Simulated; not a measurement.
System: FeSbO4, space group Cmmm.

The structure is orthorhombic, space group Cmmm (No. 65). The conventional cell has a = 6.473 Å, b = 6.698 Å, c = 3.075 Å, α = 90.00°, β = 90.00°, γ = 90.00°. Nearest to Fe lie 6 O at 2.00 to 2.06 Å. Nearest to Sb lie 6 O at 1.96 to 2.01 Å. Nearest to O lie 1 Sb at 1.96 Å and 2 Fe at 2.00 Å. Nearest to O lie 2 Sb at 2.01 Å and 1 Fe at 2.06 Å. Farther neighbours and most contacts between anions are not listed.

```xyz
12
Lattice="3.2363 -3.3489 0.0000 6.4727 6.6977 0.0000 0.0000 0.0000 3.0751" Properties=species:S:1:pos:R:3 pbc="T T T"
Fe    3.2363    0.0000    1.5376
Fe    6.4727    3.3489    1.5376
Sb    0.0000    0.0000    0.0000
Sb    3.2363    3.3489    0.0000
O     1.9589    0.0000    0.0000
O     5.1952    3.3489    0.0000
O     4.5138    0.0000    0.0000
O     7.7501    3.3489    0.0000
O     3.2363    2.0568    1.5376
O     6.4727    5.4056    1.5376
O     3.2363   -2.0568    1.5376
O     6.4727    1.2921    1.5376
```

Level of theory: PBEsol with U = 4.5 eV on Fe d; plane-wave spin-polarised DFT, collinear, default PAW files, self-consistent single point. Run with cutoff 420 eV, 6×3×8 k-mesh, Fermi-Dirac occupations, smearing width 0.1 eV, search for lower states off, initial order antiferro q=(0,1/2,0) +-, supercell matrix ([1, 0, 0], [0, 2, 0], [0, 0, 1]), start orbitals matrices of the lowest run so far, PAW set soft 2, starting moments 4 -4 0 0 0 0 0 0 0 0 0 0 μB. Functional: PBEsol with U = 4.5 eV on Fe d. The cell is a computed entry of a database, at its computed volume; whether it is the phase that this substance takes at low temperature was not checked, so the results belong to this structure alone. The program's own search for lower states was off in the run that this rests on.

Question: Give the site moment at this level of theory.

Opposed moments of equal size cancel, so the cell has no net moment. Symmetry leaves 4 kinds of site among the 12 atoms, and equivalent atoms carry values of equal size. Of the site moment by atom, the largest in size is 3.95 μB, on Fe1.

Site moment by atom:

```csv
atom,site moment (μB)
Fe1,3.95
Fe2,-3.95
Sb3,0.00
Sb4,0.00
O5,0.18
O6,-0.18
O7,0.18
O8,-0.18
O9,0.05
O10,-0.05
O11,0.05
O12,-0.05
```

The run (SCF, PBEsol+U, spin-polarised, FeSbO4, 12 atoms, k-mesh 6×3×8, cutoff 420 eV) took 12 s on 4 threads of Arm Neoverse V1, shared host.

[Logs and program files are shortened in this print: banners, set-up blocks, solver, clock and traceback lines can be left out without a mark of their own.]

[Logs are printed without paths, hosts, clocks, repeated set-up lines and the standing remarks that a program may print on its own settings, such as how far it seeks lower states.]

[Hosts, paths, dates, database ids (printed as entryN), source tags and the programs' standing remarks are cut or masked in the printed files.]

[Where a cell is said to come from a database of computed structures, the database is the Materials Project.]
